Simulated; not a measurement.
# H_O (−1) in a 96-atom cell of HfO2 (P2_1/c), part 2 of 2

How does the lattice of HfO2 (P2_1/c) respond to H_O at charge −1, and which states lie at the filling edge? The model is a cell of 96 host atoms with 1 O taken out and 1 H put in.

Plane-wave PAW DFT, r2SCAN; relaxation and single points of a defect supercell at fixed charge in a uniform background.

So far: The starting structure; Relaxation, r2SCAN.

### Step 3. Single point

Level of this step: plane-wave PAW DFT, r2SCAN; single point of a charged defect supercell on the structure relaxed with r2SCAN; PAW set soft_1.

The relaxed structure is kept and the sampling changed to a 2×2×2 shifted mesh. This run also reports how far each state near the gap is spread, and the spin density at the nuclei.

The sampling is now a 2×2×2 shifted mesh.

qm1_M2.point/input.yaml

```yaml
crystal:
  checkpoint: "../qm1_M2.relax.run"
  host: checkpoint
total_charge: -1
basis:
  ecutwfc: 500
  xc_grid: 2
hamiltonian:
  xc: r2scan
  pseudopotentials: { kind: paw, paw: { folder: soft_1 } }
kpoints:
  mp_grid: { grid: [2, 2, 2], shift: [0.5, 0.5, 0.5] }
magnetization:
  spin_polarized: true
  initial_magnetization: 2
  spin_locking: { lock_magnetization: hard }
scf:
  occupations: { method: fermi_dirac, width: 0.01 }
  max_iter: 100
output:
  forces: true
  eigenvalues: true
  charged_corrections:
    epsilon: [[5.04, 0.0, 0.14], [0.0, 5.07, 0.0], [0.14, 0.0, 4.75]]
    static_epsilon: [[20.65, 0.0, 1.35], [0.0, 18.84, 0.0], [1.35, 0.0, 15.26]]
    defect_position: [0.534971, 0.583262, 0.422132]
  eigenstates: { localisation: true }
  populations: true
  efg: {}
checkpoint:
  read: "../qm1_M2.relax.run"
  write: "../qm1_M2.point.run"
  compress: false
  write_wavefunctions: false
  write_every: 100000
```

Run with:

```console
$ dft run input.yaml --threads 5 --pin off --max-ram 37683MiB --backend cuda --events-out ev --progress --plain --runs-dir out
```

Numbers of over 12 decimals in the logs are rounded to 6 here.

Output:

```text
[...]
crystal.checkpoint: the structure is that of <dir>, a `relax` run, at its step 12: its result, under r2scan at a charge of -1 e; 96 atoms read, 0 with a starting moment; crystal.structure_sha256 for this input is
Hf: output.efg is read without spin–orbit coupling, which moves field gradients at and beside such atoms by some per cent and up to a factor of two; PAW files take it under magnetization.noncollinear and magnetization.spin_orbit
[...]
concurrent solve slots: 4 of 5 are kept, ahead of what memory takes: no pass of the eigensolver takes more rounds on 4
[...]
GPU FFT provider: cuFFT
GPU libraries: cuBLAS 13.8.2, cuFFT 12.4.0, cuSOLVER 12.3.4
Crystal: 96 atoms, lattice volume = 1107.655 Å³
Basis set: ecut = 500 eV, 28081 PW (Γ), exchange–correlation on 150×160×160 points (8 copies of the dense FFT grid, shifted against one another)
Bands: 729, of which v1, the nominal top of the filled ones, is band 606 counted from 1 (605 counted from 0)
Symmetry: 1 space group operations
[...]
k-points: 4 of 8 (time reversal used)
[...]
Stability of the state it starts from, as read at its close in the collinear treatment: not read, because the mixer in use, unlike msr1, does not test its closes by its own steps (another_mixer); its run was given moments
Starting moments: Σ|m| = 2 μB on 96 of 96 sites; this step starts from the density that it was given
[...]
GPU buffer pool allocated for 480000 grid points (all kernels)
[...]
SCF iter  10: F=-539495.422326 eV  HF=-539495.422326 eV  |F-HF|=1.75e-9  |Δ(HF+E_count)|=   1.76e-8  Δρ=1.23e-6 (↑1.12e-6 ↓1.23e-6)  dr2=5.88e-8  dr2_τ=5.26e-10  dr2_m=6.24e-10  M=2.000 μB ∫|m|=2.109 μB  ethr=8.25e-12  ⟨swp⟩=4.2  Hψ=16556  notcnv=0
SCF 1 converged in 10 iterations: F = -539495.422326 eV  dr2 = 5.88e-8
[...]
some or all of what a close reads of its open shells is tried by no SCF: some or all of their fillings by name were not asked, since the model of its bands would take too long in so large a cell. [...]
this state was not tested for a lower state beside it, because the mixer in use, unlike msr1, does not test its closes by its own steps (another_mixer; see scf.mixing.algorithm and scf.lower_state_search)
SCF converged after 10 iterations
Magnetization: 2.0000 μB (607.0000 up, 605.0000 down)
Absolute magnetization: 2.1386 μB (∫|ρ↑−ρ↓|, with the PAW one-centre terms)
[...]
Per-site moments (μB) at R_I (Å): [(0.026327, 0.843961), (0.103440, 0.846973), (0.00653533, 0.841111), [... 93 left out ...]
Free energy (F): -539495.422326 eV
[...]
Internal energy: -539495.422324 eV  (E = F + TS)
E sigma→0 (E₀):  -539495.422325 eV
Entropy (-TS):   -0.000002 eV (-0.000 meV/atom)
Fermi energy:    17.173424 (↑ 17.216028, ↓ 14.848545) eV
[...]
--- Forces (eV/Å), atoms counted from 1 ---
  atom   1  Hf    -0.00774400     0.00076226    -0.02589604
  atom   2  Hf    -0.04957036     0.01889030    -0.02448102
  [... 8 atoms left out ...]
  atom  11  O      0.00103293     0.01314668     0.01020461
  [... 10 atoms left out ...]
  atom  22  O     -0.01178800    -0.01655115    -0.02013178
  [... 12 atoms left out ...]
  atom  35  O     -0.00981241     0.00317084     0.00057569
  [... 37 atoms left out ...]
  atom  73  Hf    -0.01746107    -0.00090555     0.00624303
  [... 7 atoms left out ...]
  atom  81  O     -0.00329150    -0.00942295     0.01605827
  [... 2 atoms left out ...]
  atom  84  H      0.00839648     0.01767230     0.00070430
  [... 3 atoms left out ...]
  atom  88  Hf     0.06336607     0.00598379     0.01661740
  [... 2 atoms left out ...]
  atom  91  O      0.00746859     0.01308171    -0.00979052
  [... 1 atom left out ...]
  atom  93  O      0.00671645    -0.01970886    -0.01888097
  [... 3 atoms left out ...]
  max |Σ_I F_I| component: 1.83e-3 eV/Å
--- PAW observables at the nuclei: V_zz in 10²¹ V/m², potentials from the cell's mean, atoms counted from 1 ---
  [... 2 lines on atoms farther from the defect left out ...]
  atom   2  Hf V_zz =   +22.246433   η = 0.6430   by run symmetry: allowed
            electrostatic potential = -14185.227706 V   contact ρ = 8672046.887580 e/Å³   contact ρ_s (e/Å³): all electrons -1.473136, valence -1.816422
  [... 16 lines on atoms farther from the defect left out ...]
  atom  11  O  V_zz =    +1.311220   η = 0.8227   by run symmetry: allowed
[...]
atom  22  O  V_zz =    -1.969901   η = 0.9703   by run symmetry: allowed
[...]
atom  35  O  V_zz =    -1.272118   η = 0.9250   by run symmetry: allowed
[...]
atom  73  Hf V_zz =   +25.765301   η = 0.3182   by run symmetry: allowed
[...]
atom  81  O  V_zz =    -1.102078   η = 0.9511   by run symmetry: allowed
[...]
atom  84  H  V_zz =    -0.701591   η = 0.7290   by run symmetry: allowed
[...]
atom  88  Hf V_zz =   +23.293678   η = 0.4930   by run symmetry: allowed
[...]
atom  91  O  V_zz =    +1.405106   η = 0.9857   by run symmetry: allowed
[...]
atom  93  O  V_zz =    -1.517535   η = 0.6157   by run symmetry: allowed
[...]
F Makov-Payne    = n/a  (the rows are of the electrons' constant alone; dft place-levels tells what screens the charge)
[...]
--- Band table (eV; the first three rows and the last of 8) ---
[...]
[... further k-points left out ...]
--- Löwdin populations: 96 sites ---
  site symbol       q [e]    m [muB]
     0     Hf     24.5464     0.0844
     1     Hf     24.7015     0.3266
  [... 8 atoms left out ...]
    10      O      6.6731     0.0024
  [... 10 atoms left out ...]
    21      O      6.6649    -0.0081
  [... 12 atoms left out ...]
    34      O      6.6880     0.0020
  [... 37 atoms left out ...]
    72     Hf     24.7391     0.4641
  [... 7 atoms left out ...]
    80      O      6.6678     0.0067
  [... 2 atoms left out ...]
    83      H      1.2901    -0.0051
  [... 3 atoms left out ...]
    87     Hf     24.5885     0.0757
  [... 2 atoms left out ...]
    90      O      6.7049     0.0086
  [... 1 atom left out ...]
    92      O      6.6869     0.0051
  [... 3 atoms left out ...]
  spilling = 0.002713 (of n_electrons = 1212.000000)
```

Elapsed: 45 s, on 1 × NVIDIA H100 80GB HBM3 with 5 threads of AMD EPYC 7R13 (Zen 3), shared host; peak memory 5.2 GiB.

Under r2SCAN at a 2×2×2 shifted mesh the largest force component on this structure is 0.06 eV/Å.

From eigenstates.tsv, first k-point; energies on the run's zero. The participation number counts the atoms that a state is spread over, of 96; bands count from 0.

```
spin  band  energy (eV)  occupation  participation  largest share on  share
down   599       12.074        1.00           43.1               O57   0.07
down   600       12.096        1.00           41.2               O35   0.05
down   601       12.155        1.00           59.3               O60   0.03
down   602       12.203        1.00           32.3               O71   0.05
down   603       12.330        1.00           19.1               O47   0.08
down   604       12.447        1.00           19.4               O59   0.08
down   605       17.292        0.00           46.8              Hf73   0.07
down   606       17.343        0.00           57.5              Hf85   0.04
down   607       17.425        0.00           57.3              Hf27   0.04
down   608       17.525        0.00           58.7               Hf2   0.04
down   609       17.651        0.00           59.0              Hf14   0.04
  up   601       12.149        1.00           59.4               O60   0.03
  up   602       12.197        1.00           31.6               O59   0.05
  up   603       12.322        1.00           18.8               O47   0.09
  up   604       12.444        1.00           19.3               O59   0.08
  up   605       16.606        1.00            9.6              Hf73   0.27
  up   606       17.102        1.00           19.1               Hf2   0.18
  up   607       17.328        0.00           57.9              Hf61   0.04
  up   608       17.437        0.00           57.7               Hf3   0.04
  up   609       17.558        0.00           51.0              Hf73   0.05
  up   610       17.604        0.00           53.5               Hf2   0.04
  up   611       17.675        0.00           58.7              Hf85   0.04
```

Under r2SCAN at the first k-point of a 2×2×2 shifted mesh, the highest filled state is spin up, spread over 19 of 96 atoms, and the lowest empty one, 0.19 eV above it, is spin down, spread over 47 of 96 atoms.

Löwdin populations of the atoms near the centre, and their excess over far atoms of the same element, which can also hold differences between inequivalent host sites (the log counts sites from 0):

```
atom  distance from the centre (Å)  electrons  excess
 H84                          0.12      1.290       -
Hf73                          2.04     24.739   0.226
 Hf2                          2.14     24.702   0.188
Hf88                          2.19     24.588   0.075
 O91                          2.46      6.705   0.001
 O22                          2.52      6.665  -0.039
 O35                          2.76      6.688  -0.016
 O81                          2.77      6.668  -0.036
```

The largest moments in the atoms' spheres: Hf73 0.15, Hf2 0.10, Hf50 0.05, Hf15 0.03, O78 0.03, Hf1 0.03 μB.

Contact couplings A = (2/3) μ0 ge μB gN μN ρs / (2S h), for each element's most abundant magnetic isotope:

```
atom  isotope  distance from the centre (Å)  contact spin density (e/Å³)  A (MHz)
Hf73    177Hf                          2.04                        -1.85    -24.9
 Hf2    177Hf                          2.14                        -1.47    -19.8
Hf50    177Hf                          3.51                       -0.880    -11.8
 H84       1H                          0.12                      -0.0331    -11.0
Hf75    177Hf                          5.18                        0.731      9.8
Hf15    177Hf                          4.53                       -0.598     -8.0
 Hf1    177Hf                          5.43                       -0.515     -6.9
Hf51    177Hf                          5.79                        0.505      6.8
Hf16    177Hf                          6.58                        0.452      6.1
Hf40    177Hf                          4.83                        0.444      6.0
```

From the caveats of place-levels on the r2SCAN run of this state at a 2×2×2 shifted mesh, each cut to its opening words:

- charge −1 (2 μB): it parts from the run at its places by a charge that spreads by about 2.3 Å along one vector (1.7 Å or more is wide), by its potential at epsilon [[5.04, 0, [...]
- charge −1 (2 μB): flagged: stability check not made

### Step 4. What came out

```yaml
charge: −1
total_moment: 2.00 μB, locked in the input
energy_over_the_lowest_state_of_this_charge_uncorrected: 0.22 eV
energy_gained_in_the_first_finished_relaxation_of_this_state_as_set_up: 2.02 eV, from the randomly displaced start
largest_displacement_from_the_ideal_sites: 0.14 Å
neighbours_of_h84: Hf 2.10, Hf 2.10, Hf 2.16, O 2.46, O 2.50, O 2.67 Å
move_of_h84_off_its_site: 0.12 Å
highest_filled_state_at_the_first_k_point: spin up, spread over 19 of 96 atoms
lowest_empty_state_at_the_first_k_point: 0.19 eV above it, spin down, spread over 47 of 96 atoms
```

What this shows: At charge −1 the cell relaxes by 2.02 eV from its start (a figure that depends in part on that start) in its first finished relaxation; after the last one (r2SCAN) atoms stand up to 0.14 Å from the ideal sites; at the first k-point the highest filled state is spread over 19 of 96 atoms and the lowest empty one lies 0.19 eV above it. place-levels (r2SCAN) holds charge −1 at 0 μB (lowest) and 2 μB (0.21 eV over the lowest), and puts (0/−1) at 4.56 eV above the valence top, with a gap of 4.60 eV. Another run of this charge, with another spin or start, lies 0.22 eV lower under r2SCAN at a 2×2×2 shifted mesh, so this is not the ground state. The energy fell by 2.016 eV from the randomly displaced start; against the sites as typed, O78 ends farthest off, by 0.14 Å, once the mean shift is taken out. Under r2SCAN the spin or a carrier reads as spread out; as far as it is, those hyperfine couplings shrink as the cell grows and aren't those of a centre alone. What this leaves open: r2SCAN makes the gap too small and tends to spread out bound carriers; spin–orbit coupling, which can matter with heavy atoms, is left out.

[Logs are printed without paths, hosts, clocks, repeated set-up lines and the standing remarks that a program may print on its own settings, such as how far it seeks lower states.]

[Hosts, paths, dates, database ids (printed as entryN), source tags and the programs' standing remarks are cut or masked in the printed files.]

[A defect's name tells the site on which it was built; relaxed atoms can leave that site.]

[For some hosts the program warned that the k-mesh of the response run may be too coarse for force constants and the static dielectric constant; such warnings are not shown here.]
